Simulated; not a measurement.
**SiC (P6_3mc):Te_C, thermodynamic levels from a 108-atom cell**

Wanted: the transition levels of a substitutional impurity in SiC (P6_3mc), from a cell of 108 host atoms with 1 C taken out and 1 Te put in.

Main program and level: unnamed code; place-levels on r2SCAN runs: charge-transition levels and formation energies with image-charge correction and potential alignment at the atomic sites; PAW set soft_1.

Experimental background.

For SiC, 6H (bulk crystal, literature), “Charge spill-out and work function of few-layer graphene on SiC(0001)” (2018, arxiv:1806.04908) quotes earlier work: band gap (indirect gap, experimental literature value) 3.03 eV [Literature value cited in passing in the theory part; temperature and measurement method …].

Most raw output is cut from this account.

### Step 1. Set-up

The cell holds 108 atoms: 54 Si, 53 C and 1 Te. Cell: a = 9.236 Å, b = 9.236 Å, c = 15.108 Å, α = 90.0°, β = 90.0°, γ = 120.0°. It derives from SiC (space group P6_3mc). Nearest the centre at fractional (0.667, 0.667, 0.374): Te104 at 0.00 Å, Si62 at 1.88 Å, Si98 at 1.88 Å, Si50 at 1.88 Å, Si101 at 1.89 Å, C70 at 3.08 Å, C106 at 3.08 Å, C58 at 3.08 Å.

The host's dielectric constants go in as inputs: (7.09, 7.09, 7.35) for the electrons alone, (10.43, 10.43, 10.95) with the ions, computed on the host (DFPT, PBEsol, on the r2SCAN cell), and a cell off the functional's own equilibrium shifts the ionic part.

The cell's shortest repeat is 9.2 Å.

### Step 2. The runs of each charge state

A transition level is the Fermi level at which two charge states cost the same, so each charge needs its own total energy, at its own relaxed structure.

Each atom starts 0.05 Å or so off its site in a random direction: a symmetric start keeps its symmetry, and would miss off-centre moves and Jahn–Teller distortions. Forces are taken at one point at (¼, ¼, ¼). The cell holds 1 electron more than the neutral one, with a uniform background that keeps it neutral on the whole. The electron count is odd, so at least one spin is unpaired; this run locks the moment at 1 μB.

The sampling was tested on the host first: at the k-points planned (1x1x1 shifted 0.25 0.25 0.25) its energy lies -0.041 eV an atom from the dense-mesh value, a large miss, so this sampling is coarse for the host.

One of the inputs; charge, spin and start change from state to state.

File qm1_M1.relax/input.yaml:

```yaml
crystal:
  lattice:
    - [9.23599493, 0.0, 0.0]
    - [-4.61799746, 7.99860624, 0.0]
    - [0.0, 0.0, 15.1078644]
  atoms:
    - { symbol: Si, position: [0.11111111, 0.22222222, 0.8329854] }
    - { symbol: Si, position: [0.22222222, 0.11111111, 0.3329854] }
[... 5 atom lines left out ...]
    - { symbol: C, position: [0.0, 0.0, 0.37436694] }
[... 23 atom lines left out ...]
    - { symbol: C, position: [0.0, 0.66666667, 0.37436694] }
[... 17 atom lines left out ...]
    - { symbol: Si, position: [0.55555556, 0.44444444, 0.3329854] }
[... 1 atom line left out ...]
    - { symbol: Si, position: [0.44444444, 0.55555556, 0.16650102] }
[... 3 atom lines left out ...]
    - { symbol: C, position: [0.33333333, 0.33333333, 0.37436694] }
[... 1 atom line left out ...]
    - { symbol: C, position: [0.55555556, 0.44444444, 0.20799668] }
    - { symbol: C, position: [0.55555556, 0.44444444, 0.54152848] }
[... 2 atom lines left out ...]
    - { symbol: Si, position: [0.55555556, 0.77777778, 0.3329854] }
[... 5 atom lines left out ...]
    - { symbol: C, position: [0.33333333, 0.66666667, 0.37436694] }
[... 1 atom line left out ...]
    - { symbol: C, position: [0.55555556, 0.77777778, 0.20799668] }
    - { symbol: C, position: [0.55555556, 0.77777778, 0.54152848] }
[... 8 atom lines left out ...]
    - { symbol: C, position: [0.66666667, 0.0, 0.37436694] }
[... 7 atom lines left out ...]
    - { symbol: Si, position: [0.77777778, 0.55555556, 0.16650102] }
[... 3 atom lines left out ...]
    - { symbol: C, position: [0.66666667, 0.33333333, 0.37436694] }
[... 5 atom lines left out ...]
    - { symbol: Si, position: [0.88888889, 0.77777778, 0.3329854] }
[... 1 atom line left out ...]
    - { symbol: Si, position: [0.77777778, 0.88888889, 0.16650102] }
    - { symbol: Si, position: [0.66666667, 0.66666667, 0.49972248] }
[... 2 atom lines left out ...]
    - { symbol: Te, position: [0.66666667, 0.66666667, 0.37436694] }
[... 1 atom line left out ...]
    - { symbol: C, position: [0.88888889, 0.77777778, 0.20799668] }
    - { symbol: C, position: [0.88888889, 0.77777778, 0.54152848] }
    - { symbol: C, position: [0.77777778, 0.88888889, 0.04152848] }
  host:
    repeats: [3, 3, 1]
    atoms:
      - { symbol: Si, position: [0.33333333, 0.66666667, 0.8329854] }
      - { symbol: Si, position: [0.66666667, 0.33333333, 0.3329854] }
      # ... 10 more atoms of the perfect host
total_charge: -1
basis:
  ecutwfc: 500
  xc_grid: 2
hamiltonian:
  xc: r2scan
  pseudopotentials: { kind: paw, paw: { folder: soft_1 } }
kpoints:
  mp_grid: { grid: [1, 1, 1], shift: [0.25, 0.25, 0.25] }
magnetization:
  spin_polarized: true
  initial_magnetization: 1
  spin_locking: { lock_magnetization: hard }
scf:
  occupations: { method: fixed }
  max_iter: 80
output:
  forces: true
  charged_corrections:
    epsilon: [7.09, 7.09, 7.35]
    static_epsilon: [10.43, 10.43, 10.95]
    defect_position: [0.666667, 0.666667, 0.374367]
relax:
  f_tol: 0.02
  max_steps: 80
  random_displacement: { amplitude: 0.05, seed: 3868 }
checkpoint:
  write: "../qm1_M1.relax.run"
  compress: false
  write_wavefunctions: true
  write_every: 100000
```

Launch:

```sh
> dft run input.yaml --threads 4 --pin off --max-ram 15073MiB --backend cpu --events-out ev --progress --plain --runs-dir out
```

The relaxed structure is kept and the sampling changed to a 2×2×2 shifted mesh.

The run of this state that the levels use, under r2SCAN:

File qm1_M1.point/input.yaml:

```yaml
crystal:
  checkpoint: "../qm1_M1.relax.run"
  host: checkpoint
total_charge: -1
basis:
  ecutwfc: 500
  xc_grid: 2
hamiltonian:
  xc: r2scan
  pseudopotentials: { kind: paw, paw: { folder: soft_1 } }
kpoints:
  mp_grid: { grid: [2, 2, 2], shift: [0.5, 0.5, 0.5] }
magnetization:
  spin_polarized: true
  initial_magnetization: 1
  spin_locking: { lock_magnetization: hard }
scf:
  occupations: { method: fermi_dirac, width: 0.01 }
  max_iter: 80
output:
  forces: true
  eigenvalues: true
  charged_corrections:
    epsilon: [7.09, 7.09, 7.35]
    static_epsilon: [10.43, 10.43, 10.95]
    defect_position: [0.666667, 0.666667, 0.374367]
  eigenstates: { localisation: true }
  populations: true
  efg: {}
  band_densities: [{ bands: [v1, v1] }, { bands: [c1, c1] }]
  write_density: true
  write_potential: true
  volumetric_format: npy
checkpoint:
  read: "../qm1_M1.relax.run"
  write: "../qm1_M1.point.run"
  compress: false
  write_wavefunctions: false
  write_every: 100000
```

Relaxations under r2SCAN at one point at (¼, ¼, ¼); times on 4 threads of Arm Neoverse V1, shared host:

| charge | moment (μB) | occupations | outcome | steps | largest displacement against the far atoms (Å) | time |
| --- | --- | --- | --- | --- | --- | --- |
| −1 | 1 | fixed | converged | 10 | 0.57 | 14 min |
| 0 | 0 | fixed | converged | 14 | 0.70 | 6.3 min |
| +1 | 1 | fixed | converged | 16 | 0.59 | 18 min |
| +2 | 0 | fixed | converged | 7 | 0.48 | 3.7 min |
| 0 | 2 | fixed | converged | 11 | 0.59 | 13 min |

Single points under r2SCAN at a 2×2×2 shifted mesh; times on 4 threads of Arm Neoverse V1, shared host:

| charge | moment (μB) | occupations | outcome | time |
| --- | --- | --- | --- | --- |
| −1 | 1 | fermi-dirac | converged | 12 min |
| 0 | 0 | fermi-dirac | converged | 3.5 min |
| +1 | 1 | fermi-dirac | converged | 9.3 min |
| +2 | 0 | fermi-dirac | converged | 3.5 min |
| 0 | 2 | fermi-dirac | converged | 9.2 min |

Distances (Å) from Te104 to the nearest atoms after relaxation with r2SCAN:

| charge | moment (μB) | 1. | 2. | 3. | 4. | 5. | 6. |
| --- | --- | --- | --- | --- | --- | --- | --- |
| −1 | 1 | Si 2.35 | Si 2.40 | Si 2.40 | Si 2.40 | C 3.10 | C 3.11 |
| 0 | 0 | Si 2.33 | Si 2.35 | Si 2.35 | Si 2.45 | C 3.02 | C 3.02 |
| 0 | 2 | Si 2.34 | Si 2.35 | Si 2.40 | Si 2.40 | C 3.06 | C 3.07 |
| +1 | 1 | Si 2.33 | Si 2.34 | Si 2.35 | Si 2.39 | C 3.05 | C 3.06 |
| +2 | 0 | Si 2.32 | Si 2.32 | Si 2.32 | Si 2.35 | C 3.12 | C 3.12 |

### Step 3. Levels against the band edges, r2SCAN

A charged cell interacts with its images and the background, and its potential has another zero than the host's. place-levels removes the first by a point-charge model, screened by the static dielectric constant since the ions have relaxed around the charge, and the second by comparing potentials at atoms far from the defect.

The host is a run of the defect-free crystal in the same cutoffs, grids and k-points, so that basis and sampling errors cancel in part in the differences. The host is run in a cell of 12 atoms on a matching mesh. Its band edges are searched through the zone by a band path, so the gap is smaller than, or equal to, that on the mesh. Chemical potentials are energies per atom of C (diamond) and Te (trigonal tellurium), run with the same functional and cutoff. Carbon is taken as diamond, which semilocal functionals can put about 0.1 eV an atom over graphite.

File levels.point.yaml:

```yaml
host:
  run: host.point.run
states: [qm1_M1.point.run, q0.point.run, qp1_M1.point.run, qp2.point.run, q0_M2.point.run]
geometry_from:
  qm1_M1.point.run: qm1_M1.relax.run
  q0.point.run: q0.relax.run
  qp1_M1.point.run: qp1_M1.relax.run
  qp2.point.run: qp2.relax.run
  q0_M2.point.run: q0_M2.relax.run
  host.point.run: host.relax.run
chemical_potentials:
  C:
    energy: -251.553391
    dataset: "<sha256 of the dataset>"
  Te:
    energy: -6994.903559
    dataset: <sha256 of the dataset>
epsilon: [7.09, 7.09, 7.35]
static_epsilon: [10.43, 10.43, 10.95]
vertical:
  - { from: qm1_M1.point.run, to: qm1_M1.point_neutral.run }
  - { from: qp1_M1.point.run, to: qp1_M1.point_neutral.run }
  - { from: qp2.point.run, to: qp2.point_neutral.run }
```

Launch:

```sh
> dft place-levels levels.point.yaml -- --threads 4 --pin off --max-ram 15073MiB
```

It took 0.74 s on 4 threads of Arm Neoverse V1, shared host.

Under r2SCAN the gap is 2.37 eV, (+2/+1) 1.74, (+1/0) 2.13, (0/−1) 2.61 (outside the gap) (with band filling) eV.

Levels between the charges placed, in eV above the valence top:

|  | gap (eV) | (+2/+1) | (+1/0) | (0/−1) |
| --- | --- | --- | --- | --- |
| r2SCAN | 2.37 | 1.74 | 2.13 | 2.61 |

Corrections by state:

| charge | moment (μB) | image terms and alignment (eV) | band filling (eV) | ε used | over the lowest of its charge, as the program ranks them, band filling apart (eV) |
| --- | --- | --- | --- | --- | --- |
| +2 | 0.0 | 1.209 | - | principal values (10.43, 10.43, 10.95) | 0.000 |
| +1 | 1.0 | 0.466 | - | principal values (10.43, 10.43, 10.95) | 0.000 |
| 0 | 0.0 | 0.000 | - | - | 0.000 |
| −1 | 1.0 | -0.213 | -0.148 | principal values (10.43, 10.43, 10.95) | 0.000 |
| 0 | 2.0 | 0.000 | - | - | 0.182 |

The charged structures listed were also run neutral, and place-levels reads from each pair, by the potential or the spins, how wide the charge is by which they differ; that can be the carrier of either run.

| charge | rms radius (Å) | spread where it is widest against the cell (Å) | wide from (Å) | reading |
| --- | --- | --- | --- | --- |
| +2 | 5.4 | 2.88 | 1.39 | wide |
| +1 | 4.9 | 3.13 | 1.39 | wide |
| −1 | 4.3 | 2.33 | 1.39 | wide |

The neutral runs of these pairs need not share the spin of the lowest neutral state, and very wide values only mean spread over the cell.

From the program's caveats on the states, each cut to its opening words:

- charge +2: it parts from the run at its places by a charge that spreads by about 2.9 Å along one vector (1.4 Å or more is wide), by its potential at epsilon [7.09, 7.09, [...]
- charge +1 (1 μB): it parts from the run at its places by a charge that spreads by about 3.1 Å along one vector (1.4 Å or more is wide), by its potential at epsilon [7.09, 7.09, [...]
- charge +1 (1 μB), −1 (1 μB), 0 (2 μB): flagged: stability check not made
- charge −1 (1 μB): it parts from the run at its places by a charge that spreads by about 2.3 Å along one vector (1.4 Å or more is wide), by its potential at epsilon [7.09, 7.09, [...]
- charge −1 (1 μB): a band-filling correction moves a carrier to the host's band edge, which changes its energy by -0.148 eV
- charge −1 (1 μB): its sublattices stand up to 0.0448 Å off the host's, which by the two runs' forces adds about +0.03 eV to its energy against the host's, and moves the band [...]
- charge 0 (2 μB): its sublattices stand up to 0.0368 Å off the host's, which by the two runs' forces adds about +0.02 eV to its energy against the host's, and moves the band [...]

The host's formation energy from the elements is -0.356 eV per atom; it sets how far the chemical potentials can move.

Limit set by the element alone; other compounds of these elements are not counted. Chemical potentials from the elements' reference states: C 0.00 eV, Si -0.71 eV, Te 0.00 eV. Formation energy by charge state (C-rich; gap 2.37 eV):

| charge | at valence top (eV) | at conduction bottom (eV) | correction included (eV) |
| --- | --- | --- | --- |
| +2 | 5.20 | 9.93 | 1.21 |
| +1 | 6.93 | 9.30 | 0.47 |
| 0 | 9.06 | 9.06 | 0.00 |
| −1 | 11.67 | 9.30 | -0.36 |

```
Fermi level (eV)  lowest formation energy (eV)
            0.00                          5.20
            0.22                          5.63
            0.43                          6.06
            0.65                          6.49
            0.86                          6.92
            1.08                          7.35
            1.29                          7.78
            1.51                          8.21
            1.72                          8.64
            1.94                          8.87
            2.15                          9.06
            2.37                          9.06
```

Limit set by the element alone; other compounds of these elements are not counted. Chemical potentials from the elements' reference states: Si 0.00 eV, C -0.71 eV, Te 0.00 eV. Formation energy by charge state (Si-rich; gap 2.37 eV):

| charge | at valence top (eV) | at conduction bottom (eV) | correction included (eV) |
| --- | --- | --- | --- |
| +2 | 4.48 | 9.22 | 1.21 |
| +1 | 6.22 | 8.59 | 0.47 |
| 0 | 8.35 | 8.35 | 0.00 |
| −1 | 10.96 | 8.59 | -0.36 |

```json
{"Fermi level (eV)": "0.00", "lowest formation energy (eV)": "4.48"}
{"Fermi level (eV)": "0.22", "lowest formation energy (eV)": "4.91"}
{"Fermi level (eV)": "0.43", "lowest formation energy (eV)": "5.34"}
{"Fermi level (eV)": "0.65", "lowest formation energy (eV)": "5.77"}
{"Fermi level (eV)": "0.86", "lowest formation energy (eV)": "6.20"}
{"Fermi level (eV)": "1.08", "lowest formation energy (eV)": "6.63"}
{"Fermi level (eV)": "1.29", "lowest formation energy (eV)": "7.07"}
{"Fermi level (eV)": "1.51", "lowest formation energy (eV)": "7.50"}
{"Fermi level (eV)": "1.72", "lowest formation energy (eV)": "7.93"}
{"Fermi level (eV)": "1.94", "lowest formation energy (eV)": "8.16"}
{"Fermi level (eV)": "2.15", "lowest formation energy (eV)": "8.35"}
{"Fermi level (eV)": "2.37", "lowest formation energy (eV)": "8.35"}
```

### Step 4. Effect of the sampling

The relaxations' own energies give the levels at their sampling, for comparison.

File levels.relax_mesh.yaml:

```yaml
host:
  run: host.relax.run
states: [qm1_M1.relax.run, q0.relax.run, qp1_M1.relax.run, qp2.relax.run, q0_M2.relax.run]
chemical_potentials:
  C:
    energy: -251.553391
    dataset: "<sha256 of the dataset>"
  Te:
    energy: -6994.903559
    dataset: <sha256 of the dataset>
```

Launch:

```sh
> dft place-levels levels.relax_mesh.yaml -- --threads 4 --pin off --max-ram 15073MiB
```

The job ended after 0.25 s (4 threads).

Levels between neighbouring charges, in eV above the valence top:

|  | gap (eV) | (+2/+1) | (+1/0) | (0/−1) |
| --- | --- | --- | --- | --- |
| one point at (¼, ¼, ¼) | 2.38 | 1.79 | 2.18 | 2.59 |
| a 2×2×2 shifted mesh | 2.37 | 1.74 | 2.13 | 2.61 |

Going from one point at (¼, ¼, ¼) to a 2×2×2 shifted mesh moves the levels that carry no band-filling term by up to 0.05 eV and formation energies against the elements by up to 0.17 eV; band-filling terms, which differ between samplings, are in these energies.

### Step 5. Placing the levels, PBEsol

PBEsol on the same structure is run to see how far the result rests on the functional, though not on the errors that semilocal functionals share.

File qm1_M1.pbesol/input.yaml:

```yaml
crystal:
  checkpoint: "../qm1_M1.relax.run"
  host: checkpoint
total_charge: -1
basis:
  ecutwfc: 420
  xc_grid: 2
hamiltonian:
  xc: pbesol
  pseudopotentials: { kind: paw, paw: { folder: soft_1 }, xc_functional: pbe }
kpoints:
  mp_grid: { grid: [2, 2, 2], shift: [0.5, 0.5, 0.5] }
magnetization:
  spin_polarized: true
  initial_magnetization: 1
  spin_locking: { lock_magnetization: hard }
scf:
  occupations: { method: fermi_dirac, width: 0.01 }
  max_iter: 80
output:
  forces: true
  eigenvalues: true
  charged_corrections:
    epsilon: [7.09, 7.09, 7.35]
    static_epsilon: [10.43, 10.43, 10.95]
    defect_position: [0.666667, 0.666667, 0.374367]
checkpoint:
  write: "../qm1_M1.pbesol.run"
  compress: false
  write_wavefunctions: false
  write_every: 100000
```

Wall time 6.5 min (4 threads); peak memory 7 GiB; 24 min of CPU time.

File levels.pbesol.yaml:

```yaml
host:
  run: host.pbesol.run
  levels_from: { run: edges.pbesol.run }
states: [qm1_M1.pbesol.run, q0.pbesol.run, qp1_M1.pbesol.run, qp2.pbesol.run, q0_M2.pbesol.run]
geometry_from:
  qm1_M1.pbesol.run: qm1_M1.relax.run
  q0.pbesol.run: q0.relax.run
  qp1_M1.pbesol.run: qp1_M1.relax.run
  qp2.pbesol.run: qp2.relax.run
  q0_M2.pbesol.run: q0_M2.relax.run
  host.pbesol.run: host.relax.run
chemical_potentials:
  C:
    energy: -246.668769
    dataset: "<sha256 of the dataset>"
  Te:
    energy: -6901.600714
    dataset: <sha256 of the dataset>
```

Launch:

```sh
> dft place-levels levels.pbesol.yaml -- --threads 4 --pin off --max-ram 15073MiB
```

Elapsed: 0.46 s, on 4 threads.

Under PBEsol the gap is 1.90 eV, (+2/+1) 1.49, (+1/0) 1.75, (0/−1) 1.97 (outside the gap) (with band filling) eV.

### Step 6. What a wrong or other choice does

A choice is tested by changing it alone.

levels.try0.yaml is levels.point.yaml with these lines changed:

```diff
-epsilon: [7.09, 7.09, 7.35]
-static_epsilon: [10.43, 10.43, 10.95]
+epsilon: 500.0
+static_epsilon: 500.0
```

Launch:

```sh
> dft place-levels levels.try0.yaml -- --threads 4 --pin off --max-ram 15073MiB
```

The job ended after 0.68 s (4 threads of Arm Neoverse V1, shared host).

The change: a very large dielectric constant, which removes the point-charge term and changes the alignment.

Levels in eV above the valence top; the changed ones are not the defect's:

|  | gap (eV) | (+2/+1) | (+1/0) | (0/−1) |
| --- | --- | --- | --- | --- |
| changed | 2.37 | 2.00 | 2.22 | 2.61 |
| as set up | 2.37 | 1.74 | 2.13 | 2.61 |

The largest shift is 0.26 eV, band-filling terms included.

### Step 7. Side by side

Levels between neighbouring charges, in eV above each run's own valence top:

|  | gap (eV) | (+2/+1) | (+1/0) | (0/−1) | CPU time a state at this stage (restarts are quicker than cold starts) |
| --- | --- | --- | --- | --- | --- |
| r2SCAN, 2×2×2 shifted mesh | 2.37 | 1.74 | 2.13 | 2.61 | 29 min |
| PBEsol on r2SCAN structures, 2×2×2 shifted mesh | 1.90 | 1.49 | 1.75 | 1.97 | 16 min |

### Step 8. Summary of results

```json
{
 "gap of the host": "2.37 eV (r2SCAN)",
 "level (plus 2/plus 1)": "1.74 eV above the valence top",
 "level (plus 1/0)": "2.13 eV above the valence top",
 "level (0/minus 1)": "2.61 eV above the valence top, past the conduction bottom (2.76 eV above the valence top without the band-filling term)",
 "lowest of the charges placed, just above the valence top (0.02 eV)": "+2",
 "lowest of the charges placed, just below the conduction bottom (0.02 eV)": "0",
 "lowest formation energy at mid-gap of the charges run, C-rich": "7.56 eV",
 "lowest formation energy at mid-gap of the charges run, Si-rich": "6.85 eV"
}
```

**Reading.** Of the charges placed (−1, 0, +1 and +2), the lowest changes at 1.74 eV (+2/+1) and 2.13 eV (+1/0) above the valence top, in a gap of 2.37 eV. (+2/+1) and (+1/0) lie nearer to a band edge than the share of the finite-size correction in them (0.74 and 0.47 eV), and that correction holds for a localised charge alone. Charges above +2 were not placed, so these runs say nothing of levels that involve them. States placed: +2 at 0 μB; +1 at 1 μB; 0 at 0 μB and 2 μB; −1 at 1 μB. Other spin states or structures, where not listed, weren't placed. The program finds carriers beyond a band edge of the host and adds a band-filling term at charge −1 (-0.15 eV); steps to such a charge show no bound level, and a defect level inside a band would be read the same way. Te is taken at its element; compounds, which aren't counted here, bound the chemical potentials and would shift these formation energies. Going from one point at (¼, ¼, ¼) to a 2×2×2 shifted mesh moves the levels that carry no band-filling term by up to 0.05 eV and formation energies against the elements by up to 0.17 eV; band-filling terms, which differ between samplings, are in these energies. What this leaves open: r2SCAN makes the gap too small and tends to spread out bound carriers; spin–orbit coupling, which can matter with heavy atoms, is left out; force components of up to 0.35 eV/Å remain in a run at the final settings.

Computed beside measured:

| quantity | measured | PBEsol | r2SCAN |
| --- | --- | --- | --- |
| band gap (least gap of the host) (eV) | 3.03 | 1.90 (-1.13 eV) | 2.37 (-0.66 eV) |

Measured values from arxiv:1806.04908 (2018).

Verdict: For the band gap, of the levels listed nearest comes r2SCAN (-0.66 eV, a clear miss) and farthest PBEsol (-1.13 eV, a clear miss). Local and semilocal functionals usually give gaps below the measured ones. Zero-point and thermal motion shift the measured gap.

[Logs are printed without paths, hosts, clocks, repeated set-up lines and the standing remarks that a program may print on its own settings, such as how far it seeks lower states.]

[Hosts, paths, dates, database ids (printed as entryN), source tags and the programs' standing remarks are cut or masked in the printed files.]

[Where a table of states has a column of steps, it counts the stored structures, which are thinned; the runs took as many ionic steps or more.]

[A defect's name tells the site on which it was built; relaxed atoms can leave that site.]

[For some hosts the program warned that the k-mesh of the response run may be too coarse for force constants and the static dielectric constant; such warnings are not shown here.]
